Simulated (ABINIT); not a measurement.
# LiBr (P6_3mc): G0W0 with ABINIT, start to end

Aim: the G0W0 gap of LiBr (P6_3mc) on LDA, step by step.

Calculated with ABINIT 10.8.3; LDA and many-body steps on it, plane waves.

## (1) The starting structure

Symmetry: P6_3mc, No. 186, hexagonal system. Conventional cell: a = 4.140 Å, b = 4.140 Å, c = 6.693 Å, α = 90.00°, β = 90.00°, γ = 120.00°. Nearest to Li lie 4 Br at 2.52 to 2.54 Å. Nearest to Br lie 4 Li at 2.52 to 2.54 Å. Farther neighbours and most contacts between anions are not listed.

The cell and positions are those that the Materials Project relaxed with its own functionals (PBE, PBE+U or r2SCAN), kept fixed. This is not the form that LiBr usually takes at ambient conditions.

## (2) Ground state

This step: ABINIT 10.8.3; DFT, LDA, plane waves, norm-conserving pseudopotentials.

The ground-state density comes first.

Input file run.abi:

```
acell 3*1.0 Angstrom
rprim 
  4.139870978409 -0.000000000002 0.000000000000
  -2.069935489203 3.585233435693 0.000000000000
  0.000000000000 0.000000000000 6.693291490000
ntypat 2
znucl 3 35
natom 4
typat 1 1 2 2
xred 
  0.666666666667 0.333333333333 0.876875240000
  0.333333333333 0.666666666667 0.376875240000
  0.666666666667 0.333333333333 0.498122760000
  0.333333333333 0.666666666667 0.998122760000
pp_dirpath "pseudos"
pseudos "Li.upf, Br.upf"
ecut 33
ngkpt 6 6 4
nshiftk 1
shiftk 0 0 0
kptopt 1
chksymbreak 0
nband 16
occopt 1
tolvrs 1e-10
nstep 60
prtwf 0
optforces 0
optstress 0
indata_prefix "in"
outdata_prefix "out"
tmpdata_prefix "tmp"
```

The run is started by

```console
$ OMP_NUM_THREADS=1 mpirun -n 4 abinit run.abi > log
```

Numbers of over 12 decimals in the logs are rounded to 6 here.

The program printed:

```text
.Version 10.8.3 of ABINIT. v10.8.2 released Aug 2026.

 Symmetries : space group P6_3 m c (#186); Bravais hP (primitive hexag.)
================================================================================
 Values of the parameters that define the memory need of the present run
     intxc =       0    ionmov =       0      iscf =       7    lmnmax =       6
     lnmax =       6     mgfft =      72  mpssoang =       3    mqgrid =    3271
     natom =       4  nloc_mem =       1    nspden =       1   nspinor =       1
    nsppol =       1      nsym =      12    n1xccc =    2501    ntypat =       2
    occopt =       1   xclevel =       1
-    mband =          16        mffmem =           1         mkmem =           6
       mpw =        6102          nfft =      145800          nkpt =          21
================================================================================
  Rough estimation (10% accuracy) of disk space for files :
================================================================================

--------------------------------------------------------------------------------
------------- Echo of variables that govern the present computation ------------
--------------------------------------------------------------------------------
 -outvars: echo values of preprocessed input variables --------
            acell      1.8897261259E+00  1.8897261259E+00  1.8897261259E+00 Bohr

      chksymbreak           0
             ecut      3.30000000E+01 Hartree
-          fftalg         312

              ixc       -1012
              kpt      0.00000000E+00  0.00000000E+00  0.00000000E+00
                       1.66666667E-01  0.00000000E+00  0.00000000E+00
                       3.33333333E-01  0.00000000E+00  0.00000000E+00
                       5.00000000E-01  0.00000000E+00  0.00000000E+00
                       1.66666667E-01  1.66666667E-01  0.00000000E+00
                       3.33333333E-01  1.66666667E-01  0.00000000E+00
                       3.33333333E-01  3.33333333E-01  0.00000000E+00
                       0.00000000E+00  0.00000000E+00  2.50000000E-01
                       1.66666667E-01  0.00000000E+00  2.50000000E-01
   [... 10 further rows ...]
                       3.33333333E-01  1.66666667E-01  5.00000000E-01
                       3.33333333E-01  3.33333333E-01  5.00000000E-01
         kptrlatt        6    0    0      0    6    0      0    0    4
          kptrlen      4.69393341E+01
P           mkmem           6
            natom           4
            nband          16
            ngfft          45      45      72
             nkpt          21
            nstep          60
             nsym          12
           ntypat           2
              occ      2.000000  2.000000  2.000000  2.000000  2.000000  2.000000
                       2.000000  2.000000  2.000000  2.000000  0.000000  0.000000
                       0.000000  0.000000  0.000000  0.000000
        optforces           0
        optstress           0
            prtwf           0
            rprim      4.1398709784E+00 -2.0000000000E-12  0.0000000000E+00
[...]
spgroup         186

           tolvrs      1.00000000E-10

             xred      6.6666666667E-01  3.3333333333E-01  8.7687524000E-01
[...]
znucl        3.00000   35.00000

================================================================================

 chkinp: Checking input parameters for consistency.

================================================================================
== DATASET  1 ==================================================================
-   mpi_nproc: 4, omp_nthreads: 1 (-1 if OMP is not activated)

--- !DatasetInfo
iteration_state: {dtset: 1, }
dimensions: {natom: 4, nkpt: 21, mband: 16, nsppol: 1, nspinor: 1, nspden: 1, mpw: 6102, }
cutoff_energies: {ecut:  33.0, pawecutdg:  -1.0, }
electrons: {nelect:   2.00000000E+01, charge:   0.00000000E+00, occopt:   1.00000000E+00, tsmear:   1.00000000E-02, }

 Real(R)+Recip(G) space primitive vectors, cartesian coordinates (Bohr,Bohr^-1):
 R(1)=  7.8232223  0.0000000  0.0000000  G(1)=  0.1278246  0.0737995  0.0000000
 R(2)= -3.9116112  6.7751093  0.0000000  G(2)=  0.0000000  0.1475991  0.0000000
 R(3)=  0.0000000  0.0000000 12.6484878  G(3)=  0.0000000  0.0000000  0.0790608
 Unit cell volume ucvol=  6.7041016E+02 bohr^3
 Angles (23,13,12)=  9.00000000E+01  9.00000000E+01  1.20000000E+02 degrees

 getcut: wavevector=  0.0000  0.0000  0.0000  ngfft=  45  45  72
         ecut(hartree)=     33.000   => boxcut(ratio)=   2.17493

--- Pseudopotential description ------------------------------------------------
- Li Generated using ONCVPSP code by D. R. Hamann
-  3.00000   3.00000  180309                  znucl, zion, pspdat
12 -1012 1 -1 1944                            pspcod,pspxc,lmax,lloc,mmax
     nproj     2     2     0
  pspatm : epsatm=    2.61415252
         --- l  ekb(1:nproj) -->
[...]
pspatm: atomic psp has been read  and splines computed

- Br Generated using ONCVPSP code by D. R. Hamann
- 35.00000   7.00000  180309                  znucl, zion, pspdat
12 -1012 2 -1 1084                            pspcod,pspxc,lmax,lloc,mmax
     nproj     2     2     2
  pspatm : epsatm=   10.24179696
         --- l  ekb(1:nproj) -->
[...]
pspatm: atomic psp has been read  and splines computed

   5.14237979E+02                                ecore*ucvol(ha*bohr**3)
--------------------------------------------------------------------------------

_setup2: Arith. and geom. avg. npw (full set) are    6071.243    6071.232

================================================================================

--- !BeginCycle
iteration_state: {dtset: 1, }
solver: {iscf: 7, nstep: 60, nline: 4, wfoptalg: 0, }
tolerances: {tolvrs: 1.00E-10, }

     iter   Etot(hartree)      deltaE(h)  residm     vres2
 ETOT  1  -45.994863303141    -4.599E+01 5.530E-02 3.669E+01
 ETOT  2  -46.025474252945    -3.061E-02 1.065E-03 2.214E+00
 ETOT  3  -46.025802125326    -3.279E-04 2.752E-04 5.830E-02
 ETOT  4  -46.025805007698    -2.882E-06 2.010E-04 4.346E-03
 ETOT  5  -46.025805171456    -1.638E-07 1.237E-04 2.347E-04
 ETOT  6  -46.025805179995    -8.539E-09 1.352E-04 8.517E-06
 ETOT  7  -46.025805180161    -1.667E-10 7.203E-05 3.848E-07
 ETOT  8  -46.025805180177    -1.571E-11 9.753E-05 1.397E-08
 ETOT  9  -46.025805180177    -3.837E-13 7.731E-05 6.615E-10
 ETOT 10  -46.025805180177     3.695E-13 1.658E-04 2.911E-11

 At SCF step   10       vres2   =  2.91E-11 < tolvrs=  1.00E-10 =>converged.

--- !ResultsGS
iteration_state: {dtset: 1, }
comment   : Summary of ground state results
lattice_vectors:
- [  7.8232223,  -0.0000000,   0.0000000, ]
- [ -3.9116112,   6.7751093,   0.0000000, ]
- [  0.0000000,   0.0000000,  12.6484878, ]
lattice_lengths: [   7.82322,    7.82322,   12.64849, ]
lattice_angles: [ 90.000,  90.000, 120.000, ] # degrees, (23, 13, 12)
lattice_volume:   6.7041016E+02
convergence: {deltae:  3.695E-13, res2:  2.911E-11, residm:  1.658E-04, diffor:  0.000E+00, }
etotal    :  -4.60258052E+01
entropy   :   0.00000000E+00
fermie    :  -3.84815354E-02
cartesian_stress_tensor: null
pressure_GPa: null
xred      :
- [  6.6667E-01,   3.3333E-01,   8.7688E-01, Li]
- [  3.3333E-01,   6.6667E-01,   3.7688E-01, Li]
- [  6.6667E-01,   3.3333E-01,   4.9812E-01, Br]
- [  3.3333E-01,   6.6667E-01,   9.9812E-01, Br]
cartesian_forces: null
force_length_stats: {min: null, max: null, mean: null, }

 Integrated electronic density in atomic spheres:
 ------------------------------------------------
 Atom  Sphere_radius  Integrated_density
[...]
4        2.00000          4.25652249
================================================================================

 ----iterations are completed or convergence reached----

 Mean square residual over all n,k,spin=   82.440E-08; max=  16.579E-05
 reduced coordinates (array xred) for    4 atoms
       0.666666666667      0.333333333333      0.876875240000
       0.333333333333      0.666666666667      0.376875240000
       0.666666666667      0.333333333333      0.498122760000
       0.333333333333      0.666666666667      0.998122760000
 rms dE/dt=  0.0000E+00; max dE/dt=  0.0000E+00; dE/dt below (all hartree)
    1       0.000000000000      0.000000000000      0.000000000000
    2       0.000000000000      0.000000000000      0.000000000000
    3       0.000000000000      0.000000000000      0.000000000000
    4       0.000000000000      0.000000000000      0.000000000000

 cartesian coordinates (angstrom) at end:
    1      2.069935     1.195078     5.869182
    2      1e-12     2.390156     2.522536
    3      2.069935     1.195078     3.334081
    4      1e-12     2.390156     6.680727
 length scales=  1.889726125908  1.889726125908  1.889726125908 bohr
              =  1.000000000000  1.000000000000  1.000000000000 angstroms
 prteigrs : about to open file out_EIG
 Fermi (or HOMO) energy (hartree) =  -0.03848   Average Vxc (hartree)=  -0.29564
 Eigenvalues (hartree) for nkpt=  21  k points:
 kpt#   1, nband= 16, wtk=  0.00694, kpt=  0.0000  0.0000  0.0000 (reduced coord)
  -1.60589   -1.60586   -0.51478   -0.50515   -0.12017   -0.05305   -0.05305   -0.04002
  -0.04002   -0.03848    0.13181    0.20650    0.27184    0.27184    0.28569    0.30693
 prteigrs : prtvol=0 or 1, do not print more k-points.

--- !EnergyTerms
iteration_state     : {dtset: 1, }
comment             : Components of total free energy in Hartree
kinetic             :  1.90466001894547E+01
hartree             :  8.30300635053025E+00
xc                  : -1.35678056195341E+01
Ewald energy        : -2.71366649650798E+01
psp_core            :  7.67049804408485E-01
local_psp           : -2.90743041647756E+01
non_local_psp       : -4.36368677518083E+00
total_energy        : -4.60258051801769E+01
total_energy_eV     : -1.25242596204007E+03
band_energy         : -9.35416358847033E+00

== END DATASET(S) ==============================================================
================================================================================

 -outvars: echo values of variables after computation  --------
           etotal     -4.6025805180E+01
            nband          16
             nkpt          21
          spgroup         186
 [... the other variables as echoed above ...]

 Calculation completed.
```

The job ended after 45 s (4 MPI ranks of Intel Xeon Platinum 8259CL at 2.50GHz (Skylake/Cascade Lake), shared host; peak memory 0.43 GiB; 3 min of CPU time).

This step gave:

| Property | Result |
| --- | --- |
| total energy | -1252.4260 eV |
| gap | 4.634 eV |
| k of the valence top | 0, 0, 0 |
| k of the conduction bottom | 0, 0, 0 |
| least direct gap | 4.634 eV |

The gap is direct, at Γ.

[end of part 1 of 3]

[Paths, hosts, dates, memory and timing lines, banners, echoed tables and standing remarks are left out of the program output.]

[Logs are printed without paths, hosts, clocks, repeated set-up lines and the standing remarks that a program may print on its own settings, such as how far it seeks lower states.]

[Runs of the session that timed out or met a known fault of the program may be left out.]

[Hosts, paths, dates, database ids (printed as entryN), source tags and the programs' standing remarks are cut or masked in the printed files.]

[G0W0 gaps are taken among the corrected bands and points alone; a level outside them can change the order at an edge.]

[Where the unnamed code stands beside ABINIT at settings called matched, ABINIT's density can come from a denser mesh and the files from another edition; pairs whose starting gaps differed by over 0.03 eV were left out, so agreement reads better than it is.]
